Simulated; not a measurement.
# Ta_Al in Al2O3 (R-3c): charge-transition levels and formation energies

Charge states of Ta_Al in Al2O3 (R-3c), set against the band edges. Model: a cell of 80 host atoms with 1 Al taken out and 1 Ta put in.

Calculated with an electronic-structure code; place-levels on PBEsol runs: charge-transition levels and formation energies with image-charge correction and potential alignment at the atomic sites; PAW set soft_1.

**What experiment says.**

For Al2O3, alpha (corundum) (high-purity reference sample), “Multi-petahertz electron interference in Cr:Al2O3 solid-state material” (2018, pmc:5906618) quotes earlier work: band gap (optical band gap of host from absorption) 8.7 eV [literature value quoted for a high-purity sample; optical absorption edge, temperature …].

### Step 1. Starting point

The cell holds 80 atoms: 31 Al, 1 Ta and 48 O. Cell: a = 10.278 Å, b = 10.278 Å, c = 10.278 Å, α = 55.3°, β = 55.3°, γ = 55.3°. It derives from Al2O3 (space group R-3c). Nearest the centre at fractional (0.426, 0.426, 0.426): Ta2 at 0.00 Å, O49 at 1.86 Å, O20 at 1.86 Å, O26 at 1.86 Å, O47 at 1.97 Å, O25 at 1.97 Å, O18 at 1.97 Å, Al1 at 2.66 Å.

As a file:

```xyz
80
Lattice="4.7733 2.7559 8.6752 -4.7733 2.7559 8.6752 0.0000 -5.5117 8.6752" Properties=species:S:1:pos:R:3 pbc="T T T"
Al    0.0000    0.0000    8.4317
Ta    0.0000    0.0000   11.0876
Al    0.0000    0.0000    1.9253
Al    0.0000    0.0000    4.5811
O     0.9268   -1.3779    5.4220
O     1.6567    0.1137    7.5908
O    -1.6567   -0.1137    5.4220
O     0.7299    1.4916    5.4220
O    -0.7299   -1.4916    7.5908
O    -0.9268    1.3779    7.5908
Al    0.0000   -2.7559   12.7694
Al    0.0000   -2.7559   15.4252
Al    0.0000   -2.7559    6.2629
Al    0.0000   -2.7559    8.9188
O     0.9268   -4.1338    9.7597
O     1.6567   -2.6422   11.9285
O    -1.6567   -2.8696    9.7597
O     0.7299   -1.2642    9.7597
O    -0.7299   -4.2475   11.9285
O    -0.9268   -1.3779   11.9285
Al   -2.3867    1.3779   12.7694
Al   -2.3867    1.3779   15.4252
Al   -2.3867    1.3779    6.2629
Al   -2.3867    1.3779    8.9188
O    -1.4598    0.0000    9.7597
O    -0.7299    1.4916   11.9285
O    -4.0434    1.2642    9.7597
O    -1.6567    2.8696    9.7597
O    -3.1166   -0.1137   11.9285
O    -3.3135    2.7559   11.9285
Al   -2.3867   -1.3779   17.1070
Al   -2.3867   -1.3779   19.7628
Al   -2.3867   -1.3779   10.6005
Al   -2.3867   -1.3779   13.2564
O    -1.4598   -2.7559   14.0973
O    -0.7299   -1.2642   16.2661
O    -4.0434   -1.4916   14.0973
O    -1.6567    0.1137   14.0973
O    -3.1166   -2.8696   16.2661
O    -3.3135    0.0000   16.2661
Al    2.3867    1.3779   12.7694
Al    2.3867    1.3779   15.4252
Al    2.3867    1.3779    6.2629
Al    2.3867    1.3779    8.9188
O     3.3135    0.0000    9.7597
O     4.0434    1.4916   11.9285
O     0.7299    1.2642    9.7597
O     3.1166    2.8696    9.7597
O     1.6567   -0.1137   11.9285
O     1.4598    2.7559   11.9285
Al    2.3867   -1.3779   17.1070
Al    2.3867   -1.3779   19.7628
Al    2.3867   -1.3779   10.6005
Al    2.3867   -1.3779   13.2564
O     3.3135   -2.7559   14.0973
O     4.0434   -1.2642   16.2661
O     0.7299   -1.4916   14.0973
O     3.1166    0.1137   14.0973
O     1.6567   -2.8696   16.2661
O     1.4598    0.0000   16.2661
Al    0.0000    2.7559   17.1070
Al    0.0000    2.7559   19.7628
Al    0.0000    2.7559   10.6005
Al    0.0000    2.7559   13.2564
O     0.9268    1.3779   14.0973
O     1.6567    2.8696   16.2661
O    -1.6567    2.6422   14.0973
O     0.7299    4.2475   14.0973
O    -0.7299    1.2642   16.2661
O    -0.9268    4.1338   16.2661
Al    0.0000    0.0000   21.4446
Al    0.0000    0.0000   24.1004
Al    0.0000    0.0000   14.9382
Al    0.0000    0.0000   17.5940
O     0.9268   -1.3779   18.4349
O     1.6567    0.1137   20.6037
O    -1.6567   -0.1137   18.4349
O     0.7299    1.4916   18.4349
O    -0.7299   -1.4916   20.6037
O    -0.9268    1.3779   20.6037
```

Known beforehand: the electronic dielectric constant, (3.29, 3.29, 3.26), and the static one, (9.66, 9.66, 11.75), from a response run on this crystal (DFPT, PBEsol) at that run's own cell.

The cell's shortest repeat is 9.5 Å.

### Step 2. Charge states

A transition level is the Fermi level at which two charge states cost the same, so each charge needs its own total energy, at its own relaxed structure.

Random displacements of about 0.05 Å break the site symmetry at the start, so that the relaxation can reach a distorted minimum if there is one. Forces are taken at one point at (¼, ¼, ¼). The cell holds 1 electron more than the neutral one, with a uniform background that keeps it neutral on the whole. The electron count is odd, so at least one spin is unpaired; this run locks the moment at 1 μB.

The sampling was tested on the host first: at the k-points planned (1x1x1 shifted 0.25 0.25 0.25) its energy lies 0.004 eV an atom from the dense-mesh value, under the bound of 0.02 eV set for this test; that bounds the host's error, not the defect's.

One of the inputs; charge, spin and start change from state to state.

The input, qm1_M1.relax/input.yaml:

```yaml
crystal:
  lattice:
    - [2.38665266, 1.37793456, 4.33762254]
    - [-2.38665266, 1.37793456, 4.33762254]
    - [0.0, -2.75586912, 4.33762254]
  atoms:
    - { symbol: Al, position: [0.6479532, 0.6479532, 0.6479532] }
    - { symbol: Al, position: [0.8520468, 0.8520468, 0.8520468] }
    - { symbol: Al, position: [0.1479532, 0.1479532, 0.1479532] }
    - { symbol: Al, position: [0.3520468, 0.3520468, 0.3520468] }
    - { symbol: O, position: [0.44416831, 0.05583169, 0.75] }
    - { symbol: O, position: [0.94416831, 0.25, 0.55583169] }
    - { symbol: O, position: [0.05583169, 0.75, 0.44416831] }
    - { symbol: O, position: [0.75, 0.44416831, 0.05583169] }
    - { symbol: O, position: [0.25, 0.55583169, 0.94416831] }
    - { symbol: O, position: [0.55583169, 0.94416831, 0.25] }
  supercell: [2, 2, 2]
  defects: [{ substitution: { at: 1, symbol: Ta } }]
total_charge: -1
basis:
  ecutwfc: 420
  xc_grid: 2
hamiltonian:
  xc: pbesol
  pseudopotentials: { kind: paw, paw: { folder: soft_1 }, xc_functional: pbe }
kpoints:
  mp_grid: { grid: [1, 1, 1], shift: [0.25, 0.25, 0.25] }
magnetization:
  spin_polarized: true
  initial_magnetization: 1
  spin_locking: { lock_magnetization: hard }
scf:
  occupations: { method: fixed }
  max_iter: 60
output:
  forces: true
  charged_corrections: { epsilon: [3.29, 3.29, 3.26], static_epsilon: [9.66, 9.66, 11.75] }
relax:
  f_tol: 0.02
  max_steps: 80
  random_displacement: { amplitude: 0.05, seed: 6464 }
checkpoint:
  write: "../qm1_M1.relax.run"
  compress: false
  write_wavefunctions: true
  write_every: 100000
```

Launch:

```console
$ dft run input.yaml --threads 4 --pin off --max-ram 7536MiB --backend cpu --events-out ev --progress --plain --runs-dir out
```

Defect states can disperse in a cell of this size, so the energy is taken again at a 2×2×2 shifted mesh, on the relaxed structure.

The run of this state that the levels use, under PBEsol:

The input, qm1_M1.point/input.yaml:

```yaml
crystal:
  checkpoint: "../qm1_M1.relax.run"
  host: checkpoint
total_charge: -1
basis:
  ecutwfc: 420
  xc_grid: 2
hamiltonian:
  xc: pbesol
  pseudopotentials: { kind: paw, paw: { folder: soft_1 }, xc_functional: pbe }
kpoints:
  mp_grid: { grid: [2, 2, 2], shift: [0.5, 0.5, 0.5] }
magnetization:
  spin_polarized: true
  initial_magnetization: 1
  spin_locking: { lock_magnetization: hard }
scf:
  occupations: { method: fermi_dirac, width: 0.01 }
  max_iter: 60
output:
  forces: true
  eigenvalues: true
  charged_corrections:
    epsilon: [3.29, 3.29, 3.26]
    static_epsilon: [9.66, 9.66, 11.75]
    defect_position: [0.426023, 0.426023, 0.426023]
  eigenstates: { localisation: true }
  populations: true
  efg: {}
checkpoint:
  read: "../qm1_M1.relax.run"
  write: "../qm1_M1.point.run"
  compress: false
  write_wavefunctions: false
  write_every: 100000
```

Relaxations under PBEsol at one point at (¼, ¼, ¼); times on 4 threads of Arm Neoverse V1, shared host:

```
charge  moment (μB)  occupations        outcome  steps  largest displacement against the far atoms (Å)     time
    −1            1        fixed      converged      7                                            0.26  3.5 min
     0            0        fixed  not converged      -                                               -     34 s
     0            0  fermi-dirac      converged      6                                            0.19     93 s
    +1            1        fixed      converged      9                                            0.16  3.2 min
    +2            0        fixed      converged      5                                            0.13     47 s
     0            2        fixed      converged     10                                            0.22  3.5 min
```

Single points under PBEsol at a 2×2×2 shifted mesh; times on 4 threads of Arm Neoverse V1, shared host:

```
charge  moment (μB)  occupations    outcome     time
    −1            1  fermi-dirac  converged  2.6 min
     0            0  fermi-dirac  converged  1.8 min
    +1            1  fermi-dirac  converged  2.5 min
    +2            0  fermi-dirac  converged     74 s
     0            2  fermi-dirac  converged  3.2 min
```

Distances (Å) from Ta2 to the nearest atoms after relaxation with PBEsol:

```
charge  moment (μB)      1.      2.      3.      4.      5.      6.
    −1            1  O 2.08  O 2.08  O 2.08  O 2.16  O 2.16  O 2.16
     0            0  O 2.03  O 2.03  O 2.03  O 2.11  O 2.11  O 2.11
     0            2  O 2.00  O 2.02  O 2.08  O 2.09  O 2.12  O 2.14
    +1            1  O 1.91  O 1.99  O 2.01  O 2.07  O 2.07  O 2.09
    +2            0  O 1.90  O 1.90  O 1.90  O 2.04  O 2.04  O 2.04
```

### Step 3. Levels against the band edges, PBEsol

A charged cell interacts with its images and the background, and its potential has another zero than the host's. place-levels removes the first by a point-charge model, screened by the static dielectric constant since the ions have relaxed around the charge, and the second by comparing potentials at atoms far from the defect.

The host is a run of the defect-free crystal in the same cutoffs, grids and k-points, so that basis and sampling errors cancel in part in the differences. The host is run in a cell of 10 atoms on a matching mesh. Its band edges are searched through the zone by a band path, so the gap is smaller than, or equal to, that on the mesh. Chemical potentials are energies per atom of Al (fcc) and Ta (bcc), run with the same functional and cutoff.

The input, levels.point.yaml:

```yaml
host:
  run: host.point.run
states: [qm1_M1.point.run, q0.point.run, qp1_M1.point.run, qp2.point.run, q0_M2.point.run]
geometry_from:
  qm1_M1.point.run: qm1_M1.relax.run
  q0.point.run: q0.relax_smeared.run
  qp1_M1.point.run: qp1_M1.relax.run
  qp2.point.run: qp2.relax.run
  q0_M2.point.run: q0_M2.relax.run
  host.point.run: host.relax.run
chemical_potentials:
  Al:
    energy: -524.554572
    dataset: <sha256 of the dataset>
  Ta:
    energy: -9807.402848
    dataset: "<sha256 of the dataset>"
epsilon: [3.29, 3.29, 3.26]
static_epsilon: [9.66, 9.66, 11.75]
vertical:
  - { from: qm1_M1.point.run, to: qm1_M1.point_neutral.run }
  - { from: qp1_M1.point.run, to: qp1_M1.point_neutral.run }
  - { from: qp2.point.run, to: qp2.point_neutral.run }
```

Launch:

```console
$ dft place-levels levels.point.yaml -- --threads 4 --pin off --max-ram 7536MiB
```

Numbers of over 12 decimals in the logs are rounded to 6 here.

The log of the run:

```text
[... repeated set-up lines and file paths are left out, and long positions are rounded to six places ...]
(+2/+1) 3.523 eV above the valence edge, 2.515 eV under the conduction edge
(+1/0) 4.547 eV above the valence edge, 1.491 eV under the conduction edge
(0/-1) 6.038 eV above the valence edge (+6.097 eV without the band-filling correction), 0.000 eV under the conduction edge
formation energy of charge +2: -2.418 eV with the Fermi level at the valence edge
formation energy of charge +1: +1.105 eV with the Fermi level at the valence edge
formation energy of charge 0: +5.652 eV with the Fermi level at the valence edge
formation energy of charge -1: +11.691 eV with the Fermi level at the valence edge
vertical -1 to 0: no energy, since no alignment is typed
  the change from vertical[0].from (qm1_M1.point.run) to vertical[0].to (qm1_M1.point_neutral.run): by its potential at epsilon [3.29, 3.29, 3.26] it stands at 0.439 0.438 0.438, with an rms radius of about 1.7 Å (1.0 1.0 1.0 Å across the planes of the cell's [...]
vertical +1 to 0: no energy, since no alignment is typed
[...]
of states[0] (qm1_M1.point.run): a band-filling correction moves a carrier to the host's band edge, which changes its energy by -0.058 eV; its displacements don't fall off away from the defect: farther atoms stand 0.014 Å off the host's places. [...]
  of vertical[0].from (qm1_M1.point.run): its displacements don't fall off away from the defect: farther atoms stand 0.014 Å off the host's places. [...]
  vertical[0].to (qm1_M1.point_neutral.run): levels filled in part (TS 0.035 eV): its energy is of no whole electron's
  of vertical[0].to (qm1_M1.point_neutral.run): its displacements don't fall off away from the defect: farther atoms stand 0.014 Å off the host's places. [...]
  vertical[1].to (qp1_M1.point_neutral.run): levels filled in part (TS 0.022 eV): its energy is of no whole electron's
  of vertical[2].from (qp2.point.run): it parts from the run that its charge is read beside by 2 carriers, of which the mean alone is read, by its potential at epsilon [3.29, 3.29, 3.26], taken for that of held ions (one typed too small widens it): that is [...]
  vertical[2].to (qp2.point_neutral.run): levels filled in part (TS 0.026 eV): its energy is of no whole electron's
```

Run time: 0.58 s. Hardware: 4 threads of Arm Neoverse V1, shared host.

Levels between the charges placed, in eV above the valence top:

```
        gap (eV)  (+2/+1)  (+1/0)  (0/−1)
PBEsol      6.04     3.52    4.55    6.04
```

Corrections by state:

```
charge  moment (μB)  image terms and alignment (eV)  band filling (eV)                                ε used  over the lowest of its charge, as the program ranks them, band filling apart (eV)
    +2          0.0                           1.600                  -  principal values (9.66, 9.66, 11.75)                                                                              0.000
    +1          1.0                           0.566                  -  principal values (9.66, 9.66, 11.75)                                                                              0.000
     0          2.0                           0.000                  -                                     -                                                                              0.000
    −1          1.0                          -0.085             -0.058  principal values (9.66, 9.66, 11.75)                                                                              0.000
     0          0.0                           0.000                  -                                     -                                                                              0.613
```

The charged structures listed were also run neutral, and place-levels reads from each pair, by the potential or the spins, how wide the charge is by which they differ; that can be the carrier of either run.

```
charge  rms radius (Å)  spread where it is widest against the cell (Å)  wide from (Å)  reading
    +2             2.4                                            1.36           1.36   narrow
    +1             2.0                                            1.21           1.36   narrow
    −1             1.7                                            0.97           1.36   narrow
```

The neutral runs of these pairs need not share the spin of the lowest neutral state, and very wide values only mean spread over the cell.

From the program's caveats on the states, each cut to its opening words:

- charge +2: it parts from the run that its charge is read beside by 2 carriers, of which the mean alone is read, by its potential at epsilon [3.29, 3.29, 3.26], taken for [...]
- charge −1 (1 μB): a band-filling correction moves a carrier to the host's band edge, which changes its energy by -0.058 eV
- charge −1 (1 μB): its displacements don't fall off away from the defect: farther atoms stand 0.014 Å off the host's places

The host's formation energy from the elements is -3.093 eV per atom; it sets how far the chemical potentials can move.

Limit set by the element alone; other compounds of these elements are not counted. Chemical potentials from the elements' reference states: Al 0.00 eV, O -5.15 eV, Ta 0.00 eV. Formation energies (Al-rich), with the Fermi level at the valence top and at the conduction bottom (gap 6.04 eV):

```
charge  at valence top (eV)  at conduction bottom (eV)  correction included (eV)
    +2                -2.42                       9.66                      1.60
    +1                 1.11                       7.14                      0.57
     0                 5.65                       5.65                      0.00
    −1                11.69                       5.65                     -0.14
```

```
Fermi level (eV)  lowest formation energy (eV)
            0.00                         -2.42
            0.55                         -1.32
            1.10                         -0.22
            1.65                          0.87
            2.19                          1.97
            2.74                          3.07
            3.30                          4.17
            3.84                          4.95
            4.39                          5.50
            4.94                          5.65
            5.49                          5.65
            6.04                          5.65
```

Limit set by the element alone; other compounds of these elements are not counted. Chemical potentials from the elements' reference states: O 0.00 eV, Al -7.73 eV, Ta 0.00 eV. Formation energy by charge state (O-rich; gap 6.04 eV):

```
charge  at valence top (eV)  at conduction bottom (eV)  correction included (eV)
    +2               -10.15                       1.93                      1.60
    +1                -6.63                      -0.59                      0.57
     0                -2.08                      -2.08                      0.00
    −1                 3.96                      -2.08                     -0.14
```

```
Fermi level (eV)  lowest formation energy (eV)
            0.00                        -10.15
            0.55                         -9.05
            1.10                         -7.96
            1.65                         -6.86
            2.19                         -5.76
            2.74                         -4.67
            3.30                         -3.56
            3.84                         -2.78
            4.39                         -2.23
            4.94                         -2.08
            5.49                         -2.08
            6.04                         -2.08
```

### Step 4. Results

| Item | Value |
| --- | --- |
| gap of the host | 6.04 eV (PBEsol) |
| level (plus 2/plus 1) | 3.52 eV above the valence top |
| level (plus 1/0) | 4.55 eV above the valence top |
| level (0/minus 1) | 6.04 eV above the valence top, at the conduction bottom (6.10 eV above the valence top without the band-filling term) |
| lowest of the charges placed, just above the valence top (0.02 eV) | +2 |
| lowest of the charges placed, just below the conduction bottom (0.02 eV) | 0 |
| lowest formation energy at mid-gap of the charges run, Al-rich | 3.62 eV |
| lowest formation energy at mid-gap of the charges run, O-rich | -4.11 eV |

What this shows: Of the charges placed (−1, 0, +1 and +2), the lowest changes at 3.52 eV (+2/+1) and 4.55 eV (+1/0) above the valence top, in a gap of 6.04 eV. Charges above +2 were not placed, so these runs say nothing of levels that involve them. States placed: +2 at 0 μB; +1 at 1 μB; 0 at 2 μB and 0 μB; −1 at 1 μB. Other spin states or structures, where not listed, weren't placed. The program finds carriers beyond a band edge of the host and adds a band-filling term at charge −1 (-0.06 eV); steps to such a charge show no bound level, and a defect level inside a band would be read the same way. Corrections reach 1.6 eV, so the cell is small for these charges and their levels are rough. Ta is taken at its element; compounds, which aren't counted here, bound the chemical potentials and would shift these formation energies. The lowest formation energy (O-rich) is negative across the gap, so the defect would form by itself: these chemical potentials lie beyond what competing compounds allow, or the host is unstable against it. Limits: PBEsol makes the gap too small and tends to spread out bound carriers; where a gas molecule sets a chemical potential or the host's formation energy, its binding is uncorrected; spin–orbit coupling, which can matter with heavy atoms, is left out; force components of up to 0.14 eV/Å remain in a run at the final settings.

Calculation against experiment:

| quantity | measured | PBEsol |
| --- | --- | --- |
| band gap (least gap of the host; the measured gap is an optical one, which needn't be the least gap) (eV) | 8.7 | 6.04 (-2.66 eV) |

Measured values from pmc:5906618 (2018).

Verdict: The band gap is off by -2.66 eV: a clear miss. Local and semilocal functionals usually give gaps below the measured ones. An optical gap can lie under the band gap by the exciton's binding. Zero-point and thermal motion shift the measured gap.

[Logs are printed without paths, hosts, clocks, repeated set-up lines and the standing remarks that a program may print on its own settings, such as how far it seeks lower states.]

[Hosts, paths, dates, database ids (printed as entryN), source tags and the programs' standing remarks are cut or masked in the printed files.]

[Where a table of states has a column of steps, it counts the stored structures, which are thinned; the runs took as many ionic steps or more.]

[A defect's name tells the site on which it was built; relaxed atoms can leave that site.]

[For some hosts the program warned that the k-mesh of the response run may be too coarse for force constants and the static dielectric constant; such warnings are not shown here.]
